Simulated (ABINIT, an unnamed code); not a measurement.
# CsLiMoO4 (F-43m): Bethe-Salpeter spectra with ABINIT, part 2 of 2

Wanted: excitons and ε₂ of CsLiMoO4 (F-43m).

ABINIT 10.8.3 and the unnamed code; LDA and many-body steps on it, plane waves. Known limits of the many-body steps: not at the basis limit; no spin-orbit coupling; coarse k mesh; bindings not settled in the k mesh.

So far. Step 8 (Dielectric constant by perturbation theory): The field response gives a mean ε∞ of 2.59, which the model screening below takes as its input. Step 10 (Empty states on the mesh, 4×4×4 mesh, 44 bands): On this mesh the gap is 4.447 eV.

## 11. Denser, shifted k mesh (4×4×4) (continued)

The ε₂ has structure finer than the step of the table below, so its rows give means over 0.5 eV, whole bins alone (the curve runs from 0 to 11.9 eV). Peaks (eV: height): BSE 5.00: 1.12, 8.20: 2.99; no electron-hole interaction 6.60: 4.04, 8.60: 2.88, 10.10: 3.95; Kohn-Sham, no shift 4.90: 4.04, 6.80: 2.87, 8.30: 3.90.

Mean over the three Cartesian directions of q; broadening 0.15 eV; transition window only. Limits: finite bands, cutoff and mesh; no spin-orbit coupling; exciton not shown settled in the k mesh. ε₂ against photon energy; means over each step:

| photon energy (eV) | BSE | no electron-hole interaction | Kohn-Sham, no shift |
| --- | --- | --- | --- |
| 0.5 | 0.00253 | 0.00262 | 0.00573 |
| 1.0 | 0.00529 | 0.00535 | 0.0120 |
| 1.5 | 0.00849 | 0.00840 | 0.0196 |
| 2.0 | 0.0126 | 0.0119 | 0.0297 |
| 2.5 | 0.0184 | 0.0163 | 0.0445 |
| 3.0 | 0.0290 | 0.0219 | 0.0695 |
| 3.5 | 0.0657 | 0.0295 | 0.121 |
| 4.0 | 0.236 | 0.0408 | 0.276 |
| 4.5 | 0.207 | 0.0590 | 1.56 |
| 5.0 | 0.730 | 0.0929 | 3.57 |
| 5.5 | 0.458 | 0.175 | 2.84 |
| 6.0 | 0.739 | 0.562 | 1.91 |
| 6.5 | 1.33 | 3.07 | 2.05 |
| 7.0 | 1.72 | 3.10 | 2.69 |
| 7.5 | 2.00 | 2.50 | 2.52 |
| 8.0 | 2.50 | 1.69 | 2.98 |
| 8.5 | 1.98 | 2.59 | 3.49 |
| 9.0 | 1.50 | 2.45 | 2.17 |
| 9.5 | 1.27 | 2.79 | 1.75 |
| 10.0 | 1.04 | 3.45 | 1.03 |
| 10.5 | 0.829 | 2.75 | 0.558 |
| 11.0 | 0.851 | 1.96 | 0.607 |
| 11.5 | 0.882 | 1.47 | 0.457 |

## 12. Empty states on the mesh, 4×4×4 mesh, 44 bands

This step: DFT, LDA, plane waves, norm-conserving pseudopotentials.

Contents of run.abi:

```
acell 3*1.0 Angstrom
rprim 
  0.000000000000 4.196030970000 4.196030970000
  4.196030970000 -0.000000000000 4.196030970000
  4.196030970000 4.196030970000 0.000000000000
ntypat 4
znucl 55 3 42 8
natom 7
typat 1 2 3 4 4 4 4
xred 
  0.750000000000 0.750000000000 0.750000000000
  0.500000000000 0.500000000000 0.500000000000
  0.250000000000 0.250000000000 0.250000000000
  0.886367480000 0.371210840000 0.371210840000
  0.371210840000 0.371210840000 0.886367480000
  0.371210840000 0.886367480000 0.371210840000
  0.371210840000 0.371210840000 0.371210840000
pp_dirpath "pseudos"
pseudos "Cs.upf, Li.upf, Mo.upf, O.upf"
ecut 36
ngkpt 4 4 4
nshiftk 1
shiftk 0.11 0.21 0.31
kptopt 3
chksymbreak 0
iscf -2
irdden 1
istwfk *1
nband 44
nbdbuf 4
tolwfr 1e-09
nstep 60
prtvol 0
indata_prefix "in"
outdata_prefix "out"
tmpdata_prefix "tmp"
```

Run with:

```bash
$ OMP_NUM_THREADS=1 mpirun -n 4 abinit run.abi > log
```

Numbers from this step:

| Item | Value |
| --- | --- |
| gap | 4.447 eV |
| k of the valence top | -0.4725, -0.4475, -0.4225 |
| k of the conduction bottom | 0.0275, -0.4475, -0.4225 |
| least direct gap | 4.546 eV |
| k points computed | 64 |
| lowest point of the top converged band, above the valence top | 11.49 eV |

On this mesh the gap is 4.447 eV.

## 13. Denser, shifted k mesh (4×4×4)

This step: Bethe-Salpeter equation on LDA with a scissors shift, plane waves, norm-conserving pseudopotentials.

run.abi: that of step 12 with these lines changed.

```diff
@@ -25,10 +25,23 @@
 chksymbreak 0
-iscf -2
+istwfk *1
+occopt 1
+irdwfk 1
+optdriver 99
+bs_calctype 1
+mbpt_sciss 1.752 eV
+bs_loband 16
+nband 35
+bs_exchange_term 1
+bs_coulomb_term 21
+bs_coupling 0
+bs_algorithm 2
+bs_freq_mesh 0 12 0.1 eV
+zcut 0.15 eV
+ecuteps 3
+ecutwfn 18
+inclvkb 2
+mdf_epsinf 2.59
 irdden 1
-istwfk *1
-nband 44
-nbdbuf 4
-tolwfr 1e-09
-nstep 60
-prtvol 0
+bs_haydock_niter 300
+bs_haydock_tol -0.02 0
 indata_prefix "in"
```

This step gave:

```
direct gap of the transition levels : 6.298 eV
transitions in the window           : 6400
Coulomb term of one mesh cell       : 0.7464 eV
```

## 14. Negative scissors

run.abi: that of step 13 with these lines changed.

```diff
@@ -20,6 +20,6 @@
 ecut 36
-ngkpt 4 4 4
+ngkpt 2 2 2
 nshiftk 1
-shiftk 0.11 0.21 0.31
-kptopt 3
+shiftk 0 0 0
+kptopt 1
 chksymbreak 0
@@ -30,18 +30,15 @@
 bs_calctype 1
-mbpt_sciss 1.752 eV
-bs_loband 16
-nband 35
+mbpt_sciss -3.0 eV
+bs_loband 19
+nband 30
 bs_exchange_term 1
-bs_coulomb_term 21
+bs_coulomb_term 11
 bs_coupling 0
-bs_algorithm 2
-bs_freq_mesh 0 12 0.1 eV
+bs_algorithm 1
+bs_freq_mesh 0 4 0.05 eV
 zcut 0.15 eV
-ecuteps 3
+ecuteps 3.6
 ecutwfn 18
 inclvkb 2
-mdf_epsinf 2.59
-irdden 1
-bs_haydock_niter 300
-bs_haydock_tol -0.02 0
+irdscr 1
 indata_prefix "in"
```

The run ended normally, though the input holds a fault or crude settings.

The fault put into this input: negative scissors.

## 15. The runs together

| run | mesh | transitions | broadening (eV) | direct gap (eV) | lowest state (eV) | binding (eV) | mesh cell's term (eV) | tallest peak (eV) | height |
| --- | --- | --- | --- | --- | --- | --- | --- | --- | --- |
| excitons | 2×2×2 | 1152 | 0.15 | 6.245 | 3.688 | 2.557 | 1.562 | 7.70 | 3.31 |
| triplet (no exchange term) | 2×2×2 | 504 | 0.15 | 6.245 | 3.468 | 2.777 | 1.562 | - | - |
| beyond Tamm-Dancoff | 2×2×2 | 504 | 0.15 | 6.245 | 3.700 | 2.545 | 1.562 | 7.70 | 1.94 |
| model screening | 2×2×2 | 1152 | 0.15 | 6.245 | - | - | 1.493 | 7.70 | 4.14 |
| denser, shifted k mesh (4×4×4) | 4×4×4 | 6400 | 0.15 | 6.298 | - | - | 0.746 | 8.20 | 2.99 |
| denser, shifted k mesh (4×4×4) | 4×4×4 | 6400 | 0.15 | 6.298 | - | - | 0.746 | 8.20 | 2.99 |

## 16. What came out

| Quantity | Value |
| --- | --- |
| excitons | lowest state 3.688 eV (not settled in the k mesh) |
| triplet (no exchange term) | lowest state 3.468 eV (not settled in the k mesh) |
| beyond Tamm-Dancoff | lowest state 3.700 eV (not settled in the k mesh) |
| model screening | tallest peak 7.7 eV |
| denser, shifted k mesh (4×4×4) | tallest peak 8.2 eV |
| denser, shifted k mesh (4×4×4) | tallest peak 8.2 eV |

What this shows: On the 2×2×2 mesh the lowest exciton lies at 3.688 eV, 2.557 eV below the direct gap; one cell of the mesh carries a screened Coulomb term of 1.56 eV, so this binding is not shown settled. Triplet (no exchange term), against «excitons (2×2×2)»: the lowest state moves by −0.220 eV (keys changed: bs_loband, nband, bs_exchange_term and bs_freq_mesh). Triplets are dark. Beyond Tamm-Dancoff, against «excitons (2×2×2)»: the lowest state moves by +0.012 eV (keys changed: bs_loband, nband, bs_coupling and bs_freq_mesh). Model screening, against «excitons (2×2×2)»: the tallest peak stays (keys changed: bs_coulomb_term, bs_algorithm, irdscr, mdf_epsinf, irdden, bs_haydock_niter and bs_haydock_tol). Denser, shifted k mesh (4×4×4), against «model screening (2×2×2)»: the tallest peak goes from 7.70 eV to 8.20 eV (keys changed: ngkpt, shiftk, kptopt, bs_loband, nband, ecuteps and the band window). Denser, shifted k mesh (4×4×4), against «denser, shifted k mesh (4×4×4)»: the tallest peak stays. For «beyond Tamm-Dancoff» the program prints the energy to 0.01 eV alone, so further digits and smaller shifts mean nothing. A rigid shift treats all transitions alike. In the G0W0 table the openings from the upper filled bands to the empty bands at the same k run from +1.70 to +3.37 eV (median +3.21), where the shift is +1.75 eV, so peaks stand off by such differences. Lines within a few meV of each other can be one level split by numerical noise, or distinct levels. Screening is static and electronic alone, and only transitions inside the band window count. The 2×2×2 mesh is coarse for this cell, which bears on the long-range parts of exchange and screening. The many-body steps are scalar-relativistic: spin-orbit coupling is not in them.

[Paths, hosts, dates, memory and timing lines, banners, echoed tables and standing remarks are left out of the program output.]

[Logs are printed without paths, hosts, clocks, repeated set-up lines and the standing remarks that a program may print on its own settings, such as how far it seeks lower states.]

[Runs of the session that timed out or met a known fault of the program may be left out.]

[Hosts, paths, dates, database ids (printed as entryN), source tags and the programs' standing remarks are cut or masked in the printed files.]

[G0W0 gaps are taken among the corrected bands and points alone; a level outside them can change the order at an edge.]

[Where the unnamed code stands beside ABINIT at settings called matched, ABINIT's density can come from a denser mesh and the files from another edition; pairs whose starting gaps differed by over 0.03 eV were left out, so agreement reads better than it is.]
